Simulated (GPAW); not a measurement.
**Ti2B: what the settings do to the optical spectrum**

Aim: to see which settings the spectrum of Ti2B depends on, and what each costs.

Main program and level: GPAW 26.7.0; DFT, PBE, plane-wave PAW (GPAW data sets), scalar-relativistic, RPA, optical limit.

## (1) Set-up

The structure is tetragonal, space group I4/mcm (No. 140). The conventional cell has a = 5.658 Å, b = 5.658 Å, c = 4.737 Å, α = 90.00°, β = 90.00°, γ = 90.00°. Nearest to Ti lie 4 B at 2.42 Å and 1 Ti at 2.63 Å. Nearest to B lie 2 B at 2.37 Å and 8 Ti at 2.42 Å. Farther neighbours are not listed.

Coordinates:

```cif
data_structure
_symmetry_space_group_name_H-M 'I4/mcm'
_symmetry_Int_Tables_number 140
_cell_length_a 5.6581
_cell_length_b 5.6581
_cell_length_c 4.7365
_cell_angle_alpha 90.000
_cell_angle_beta 90.000
_cell_angle_gamma 90.000
_cell_volume 151.64
loop_
_atom_site_label
_atom_site_type_symbol
_atom_site_symmetry_multiplicity
_atom_site_Wyckoff_symbol
_atom_site_fract_x
_atom_site_fract_y
_atom_site_fract_z
_atom_site_occupancy
Ti1 Ti 8 h 0.33560 0.16440 0.00000 1
B1 B 4 a 0.00000 0.00000 0.25000 1
```

## (2) Ground state

First the ground state: is it a metal or has it a gap?

This step: DFT, PBE, plane-wave PAW (GPAW data sets), scalar-relativistic, ground state (GPAW 26.7.0).

The input, gs.py:

```python
from ase import Atoms
from ase.dft.bandgap import bandgap
from gpaw import GPAW, PW, FermiDirac

atoms = Atoms(['Ti', 'Ti', 'Ti', 'Ti', 'B', 'B'],
              cell=[[-2.82906900, 2.82906900, 2.36826500],
                    [2.82906900, -2.82906900, 2.36826500],
                    [2.82906900, 2.82906900, -2.36826500]],
              scaled_positions=[[0.16440000, 0.33560000, 0.50000000],
                                [0.83560000, 0.66440000, 0.50000000],
                                [0.33560000, 0.83560000, 0.17120000],
                                [0.66440000, 0.16440000, 0.82880000],
                                [0.25000000, 0.25000000, 0.00000000],
                                [0.75000000, 0.75000000, 0.00000000]],
              pbc=[True, True, True])
atoms.calc = GPAW(mode=PW(450), xc='PBE', kpts={'size': (6, 6, 6), 'gamma': True},
                  occupations=FermiDirac(0.05), maxiter=150, txt='gs.txt')
print('energy (eV)', atoms.get_potential_energy())
print('Fermi level (eV)', atoms.calc.get_fermi_level())
print('valence electrons', atoms.calc.get_number_of_electrons())
print('gap (eV)', bandgap(atoms.calc, output=None)[0])
print('direct gap (eV)', bandgap(atoms.calc, direct=True, output=None)[0])
atoms.calc.write('gs.gpw')
```

Launch:

```
$ OMP_NUM_THREADS=1 python gs.py
```

Numbers of over 12 decimals in the logs are rounded to 6 here.

The program printed:

```text
__  _  _
 | _ |_)|_||  |
 |__||  | ||/\| - 26.7.0

Versions:
  Python: 3.12.14
  ASE:    3.29.0
  Numpy:  2.5.5
  Scipy:  1.18.1
  Libxc:  7.0.0

Input parameters:
  mode=PW(ecut=450.000000),
  kpts=MonkhorstPack(size=(6, 6, 6), gamma=True),
  maxiter=150,
  occupations=Occupations(name='fermi-dirac', width=0.05, fixmagmom=False),
  xc=XC(name='PBE')

Diagonalizing LCAO Hamiltonian
Converting LCAO to pw mode

[...]
|          0 |       -47.095 |     2.000 |
|        ... |               |           |
|         19 |         6.641 |     2.000 |
|         20 |         7.209 |     2.000 |
[...]
|         34 |        12.480 |     0.000 |
|        ... |               |           |
|         36 |        12.929 |     0.000 |

No gap
No difference between direct/indirect transitions

--- standard output ---
energy (eV) -42.297346
Fermi level (eV) 9.033807
valence electrons 54.0
gap (eV) 0.0
direct gap (eV) 0.0
[key lines of the parts left out:]
Converged in 10 steps
Free energy:     -42.324403
dipole moment: (-8.713883, -8.713883, 7.294550)  # |e|*Ang
```

Wall time 42 s (1 thread of Arm Neoverse V2, shared host); peak memory 0.21 GiB.

Numbers from this step:

```
energy       : -42.30 eV
Fermi energy : 9.034 eV
electrons    : 54
```

There are states at the Fermi level within the smearing, so the occupations stay smeared and the carriers get a Drude term.

## (3) Bands for the response

At the fixed density, many empty bands are solved on the mesh of the response, since the spectrum sums over them.

This step: DFT, PBE, plane-wave PAW (GPAW data sets), scalar-relativistic, bands at fixed density (GPAW 26.7.0).

The input, nscf.py:

```python
from ase.dft.bandgap import bandgap
from gpaw import GPAW, FermiDirac

calc = GPAW('gs.gpw').fixed_density(kpts={'size': (10, 10, 10), 'gamma': True}, nbands=67, convergence={'bands': 61},
                                    occupations=FermiDirac(0.05), txt='nscf.txt')
print('gap (eV)', bandgap(calc, output=None)[0])
print('direct gap (eV)', bandgap(calc, direct=True, output=None)[0])
calc.write('full.gpw', mode='all')
```

Launch:

```
$ OMP_NUM_THREADS=1 python nscf.py
```

The program printed:

```text
Diagonalizing LCAO Hamiltonian
Converting LCAO to pw mode
convergence criteria:
- Maximum integral of absolute [eigenst]ate change: 4e-08 eV^2 / valence electron
maximum number of iterations: 150

SCF iterations
|iter     |      energy | eigst |  dens |
|iter:   1||             | +1.87 |       |
|iter:   2||             | +0.61 |       |
|iter:   3||             | -0.31 |       |
[...]
|iter:  10||             | -6.76 |       |
|iter:  11||             | -7.39 |       |
|iter:  12||             | -7.82c|       |
SCF steps: 12
  __  _  _
 | _ |_)|_||  |
 |__||  | ||/\| - 26.7.0

Versions:
  Python: 3.12.14
  ASE:    3.29.0
  Numpy:  2.5.5
  Scipy:  1.18.1
  Libxc:  7.0.0

Input parameters:
  mode=PW(ecut=450.000000),
  convergence={'bands': 61},
  gpts=array([24, 24, 24]),
  kpts=MonkhorstPack(size=(10, 10, 10), gamma=True),
  maxiter=150,
  nbands=67,
  occupations=Occupations(name='fermi-dirac', width=0.05, fixmagmom=False),
  parallel={},
  xc=XC(name='PBE')

--- standard output ---
gap (eV) 0.0
direct gap (eV) 0.0
```

Run time: 5.3 min. Hardware: 1 thread; peak memory 0.5 GiB.

## (4) Dielectric function, RPA

Transitions between filled and empty bands, summed over the zone, give the optical response, so mesh, band count and broadening shape it.

The induced potential is part of this response.

This step: DFT, PBE, plane-wave PAW (GPAW data sets), scalar-relativistic, RPA, optical limit (GPAW 26.7.0).

The input, df.py:

```python
from gpaw.response.df import DielectricFunction

df = DielectricFunction('full.gpw', frequencies={'type': 'nonlinear', 'domega0': 0.03, 'omega2': 8},
                        ecut=50,
                        eta=0.05,
                        nbands=61,
                        rate=0.03,
                        txt='df.txt')
for direction in ['x', 'z']:
    df.get_dielectric_function(xc='RPA', direction=direction, filename=f'df_{direction}.csv')
```

Launch:

```
$ OMP_NUM_THREADS=1 python df.py
```

The program printed:

```text
Using integrator: PointIntegrator
NonLinearFrequencyDescriptor(from 0.000 to 78.754 eV, 518 points)
Nonperiodic BCs:  [False False False]
Using integrator: PointIntegrator
NonLinearFrequencyDescriptor(from 0.000 to 78.754 eV, 518 points)
Nonperiodic BCs:  [False False False]
Using integrator: PointIntegrator

Calculating chi0 body with:
    Ground state adapter containing:
    Number of spins: 1
    Number of kpoints: 1000
    Number of irreducible kpoints: 144
    Number of completely occupied states: 22
    Number of partially occupied states: 30

[...]
Integral kind: spectral function wings

Calculating drude chi0 with:
    Number of frequency points:518
    Plasma frequency decay rate: 0.03 eV

    Ground state adapter containing:
    Number of spins: 1
    Number of kpoints: 1000
    Number of irreducible kpoints: 144
    Number of completely occupied states: 22
    Number of partially occupied states: 30

Symmetries of q_c:
    Direct symmetries (Uq -> q): 8
    Indirect symmetries (TUq -> q): 0
In total 8 allowed symmetries.

144 groups of equivalent kpoints. 85.6% reduction.

Integral kind: intraband
Plasma frequency:
[[3.53+0.j 0.  -0.j 0.  -0.j]
 [0.  +0.j 3.53+0.j 0.  +0.j]
 [0.  -0.j 0.  +0.j 4.95-0.j]]
```

It took 89 s on 1 thread; peak memory 0.39 GiB.

Numbers from this step:

| Property | Result |
| --- | --- |
| centre of weight of the strongest loss peak in the window | 20.12 eV |

The Im ε has structure finer than the step of the table below, so its rows give means over 1 eV, whole bins alone (the curve runs from 0.305 to 25.0 eV). Peaks (eV: height): E ∥ x 0.5: 72.5; E ∥ z 1.8: 18.5, 4.4: 13.0, 6.0: 11.5.

Sum at mesh points, not converged in k. Im ε against photon energy; means over each step:

| photon energy (eV) | E ∥ x | E ∥ z |
| --- | --- | --- |
| 1 | 29.9 | 24.1 |
| 2 | 16.2 | 13.6 |
| 3 | 12.3 | 11.2 |
| 4 | 11.2 | 11.4 |
| 5 | 10.5 | 9.76 |
| 6 | 7.56 | 8.31 |
| 7 | 4.42 | 6.97 |
| 8 | 3.95 | 3.57 |
| 9 | 2.17 | 1.91 |
| 10 | 3.00 | 2.93 |
| 11 | 2.81 | 2.35 |
| 12 | 2.47 | 2.09 |
| 13 | 1.65 | 1.56 |
| 14 | 1.46 | 1.32 |
| 15 | 1.20 | 1.04 |
| 16 | 0.914 | 0.644 |
| 17 | 0.598 | 0.513 |
| 18 | 0.418 | 0.456 |
| 19 | 0.330 | 0.272 |
| 20 | 0.281 | 0.267 |
| 21 | 0.197 | 0.193 |
| 22 | 0.194 | 0.133 |
| 23 | 0.268 | 0.0897 |
| 24 | 0.123 | 0.0631 |

## (5) Local-field cutoff, 130 eV

Local fields come from the short-wavelength part of the response; the cutoff sets how many plane waves describe it.

The input, df.py:

```python
from gpaw.response.df import DielectricFunction

df = DielectricFunction('full.gpw', frequencies={'type': 'nonlinear', 'domega0': 0.03, 'omega2': 8},
                        ecut=130,
                        eta=0.05,
                        nbands=61,
                        rate=0.03,
                        txt='df.txt')
for direction in ['z']:
    df.get_dielectric_function(xc='RPA', direction=direction, filename=f'df_{direction}.csv')
```

Launch:

```
$ OMP_NUM_THREADS=1 python df.py
```

The program printed:

```text
Using integrator: PointIntegrator
NonLinearFrequencyDescriptor(from 0.000 to 78.754 eV, 518 points)
Nonperiodic BCs:  [False False False]
Using integrator: PointIntegrator
NonLinearFrequencyDescriptor(from 0.000 to 78.754 eV, 518 points)
Nonperiodic BCs:  [False False False]
Using integrator: PointIntegrator

Calculating chi0 body with:
    Ground state adapter containing:
    Number of spins: 1
    Number of kpoints: 1000
    Number of irreducible kpoints: 144
    Number of completely occupied states: 22
    Number of partially occupied states: 30

[...]
Integral kind: spectral function wings

Calculating drude chi0 with:
    Number of frequency points:518
    Plasma frequency decay rate: 0.03 eV

    Ground state adapter containing:
    Number of spins: 1
    Number of kpoints: 1000
    Number of irreducible kpoints: 144
    Number of completely occupied states: 22
    Number of partially occupied states: 30

Symmetries of q_c:
    Direct symmetries (Uq -> q): 8
    Indirect symmetries (TUq -> q): 0
In total 8 allowed symmetries.

144 groups of equivalent kpoints. 85.6% reduction.

Integral kind: intraband
Plasma frequency:
[[3.53+0.j 0.  -0.j 0.  -0.j]
 [0.  +0.j 3.53+0.j 0.  +0.j]
 [0.  -0.j 0.  +0.j 4.95-0.j]]
```

Elapsed: 2.1 min, on 1 thread; peak memory 2 GiB.

Numbers from this step:

* centre of weight of the main loss peak, E along z: 20.14 eV

The Im ε has structure finer than the step of the table below, so its rows give means over 1 eV, whole bins alone (the curve runs from 0.305 to 25.0 eV). Peaks (eV: height): base run 1.8: 18.5, 4.4: 13.0, 6.0: 11.5; local-field cutoff, 130 eV 1.8: 18.0, 4.4: 11.9, 6.0: 11.1.

The runs together. The Im ε by photon energy; means over each step:

| photon energy (eV) | base run | local-field cutoff, 130 eV |
| --- | --- | --- |
| 1 | 24.1 | 24.0 |
| 2 | 13.6 | 13.2 |
| 3 | 11.2 | 10.7 |
| 4 | 11.4 | 10.5 |
| 5 | 9.76 | 9.22 |
| 6 | 8.31 | 8.02 |
| 7 | 6.97 | 6.88 |
| 8 | 3.57 | 3.59 |
| 9 | 1.91 | 1.88 |
| 10 | 2.93 | 2.86 |
| 11 | 2.35 | 2.33 |
| 12 | 2.09 | 2.07 |
| 13 | 1.56 | 1.55 |
| 14 | 1.32 | 1.31 |
| 15 | 1.04 | 1.05 |
| 16 | 0.644 | 0.645 |
| 17 | 0.513 | 0.505 |
| 18 | 0.456 | 0.474 |
| 19 | 0.272 | 0.274 |
| 20 | 0.267 | 0.268 |
| 21 | 0.193 | 0.192 |
| 22 | 0.133 | 0.130 |
| 23 | 0.0897 | 0.0875 |
| 24 | 0.0631 | 0.0601 |

## (6) Broadening, 0.02 eV

Only the lines' width or shape changes, not the transitions.

The input, df.py:

```python
from gpaw.response.df import DielectricFunction

df = DielectricFunction('full.gpw', frequencies={'type': 'nonlinear', 'domega0': 0.03, 'omega2': 8},
                        ecut=50,
                        eta=0.02,
                        nbands=61,
                        rate=0.03,
                        txt='df.txt')
for direction in ['x']:
    df.get_dielectric_function(xc='RPA', direction=direction, filename=f'df_{direction}.csv')
```

Launch:

```
$ OMP_NUM_THREADS=1 python df.py
```

The program printed:

```text
Using integrator: PointIntegrator
NonLinearFrequencyDescriptor(from 0.000 to 78.754 eV, 518 points)
Nonperiodic BCs:  [False False False]
Using integrator: PointIntegrator
NonLinearFrequencyDescriptor(from 0.000 to 78.754 eV, 518 points)
Nonperiodic BCs:  [False False False]
Using integrator: PointIntegrator

Calculating chi0 body with:
    Ground state adapter containing:
    Number of spins: 1
    Number of kpoints: 1000
    Number of irreducible kpoints: 144
    Number of completely occupied states: 22
    Number of partially occupied states: 30

[...]
Integral kind: spectral function wings

Calculating drude chi0 with:
    Number of frequency points:518
    Plasma frequency decay rate: 0.03 eV

    Ground state adapter containing:
    Number of spins: 1
    Number of kpoints: 1000
    Number of irreducible kpoints: 144
    Number of completely occupied states: 22
    Number of partially occupied states: 30

Symmetries of q_c:
    Direct symmetries (Uq -> q): 8
    Indirect symmetries (TUq -> q): 0
In total 8 allowed symmetries.

144 groups of equivalent kpoints. 85.6% reduction.

Integral kind: intraband
Plasma frequency:
[[3.53+0.j 0.  -0.j 0.  -0.j]
 [0.  +0.j 3.53+0.j 0.  +0.j]
 [0.  -0.j 0.  +0.j 4.95-0.j]]
```

Elapsed: 92 s, on 1 thread; peak memory 0.39 GiB.

The Im ε has structure finer than the step of the table below, so its rows give means over 1 eV, whole bins alone (the curve runs from 0.305 to 25.0 eV). Peaks (eV: height): base run 0.5: 72.5; broadening, 0.02 eV 0.5: 92.2.

The runs together. The Im ε by photon energy; means over each step:

| photon energy (eV) | base run | broadening, 0.02 eV |
| --- | --- | --- |
| 1 | 29.9 | 30.4 |
| 2 | 16.2 | 16.3 |
| 3 | 12.3 | 12.3 |
| 4 | 11.2 | 11.3 |
| 5 | 10.5 | 10.6 |
| 6 | 7.56 | 7.60 |
| 7 | 4.42 | 4.38 |
| 8 | 3.95 | 3.96 |
| 9 | 2.17 | 2.11 |
| 10 | 3.00 | 3.02 |
| 11 | 2.81 | 2.82 |
| 12 | 2.47 | 2.47 |
| 13 | 1.65 | 1.64 |
| 14 | 1.46 | 1.46 |
| 15 | 1.20 | 1.20 |
| 16 | 0.914 | 0.911 |
| 17 | 0.598 | 0.592 |
| 18 | 0.418 | 0.411 |
| 19 | 0.330 | 0.325 |
| 20 | 0.281 | 0.279 |
| 21 | 0.197 | 0.192 |
| 22 | 0.194 | 0.190 |
| 23 | 0.268 | 0.271 |
| 24 | 0.123 | 0.119 |

The centre of weight of the strongest loss peak stays at 20.1 eV, at about the same cost with the bands' step included (this step alone took 92 s, against 89 s). The two runs hold different numbers of directions, so their times don't compare closely.

## (7) Outcome

```json
{
 "centre of weight of the strongest loss peak in the window, first axis": "20.1 eV"
}
```

In words: The centre of weight of the loss peak changes by under 1 % in “broadening, 0.02 eV”. The carriers' damping of 0.03 eV is typed, not computed; it shapes the response at the lowest energies. In this version of GPAW the matrix elements of the optical limit are incomplete, which can lower ε − 1 by up to a tenth where first-row anions or d states rule, and shift it by more in d metals. GPAW's carrier term has the form −ωp²/(ω + i·rate)², which damps like twice the rate and fails at low energy, so the curves leave the lowest energies out. In the base run the sum runs over mesh points 0.17 Å⁻¹ apart with no interpolation, so peaks are partly noise of the mesh, and the Drude plasma energy, a sum over the Fermi surface, isn't converged.

[Machine, clock and banner lines and Python warnings are left out of the logs.]

[Logs are printed without paths, hosts, clocks, repeated set-up lines and the standing remarks that a program may print on its own settings, such as how far it seeks lower states.]

[Hosts, paths, dates, database ids (printed as entryN), source tags and the programs' standing remarks are cut or masked in the printed files.]
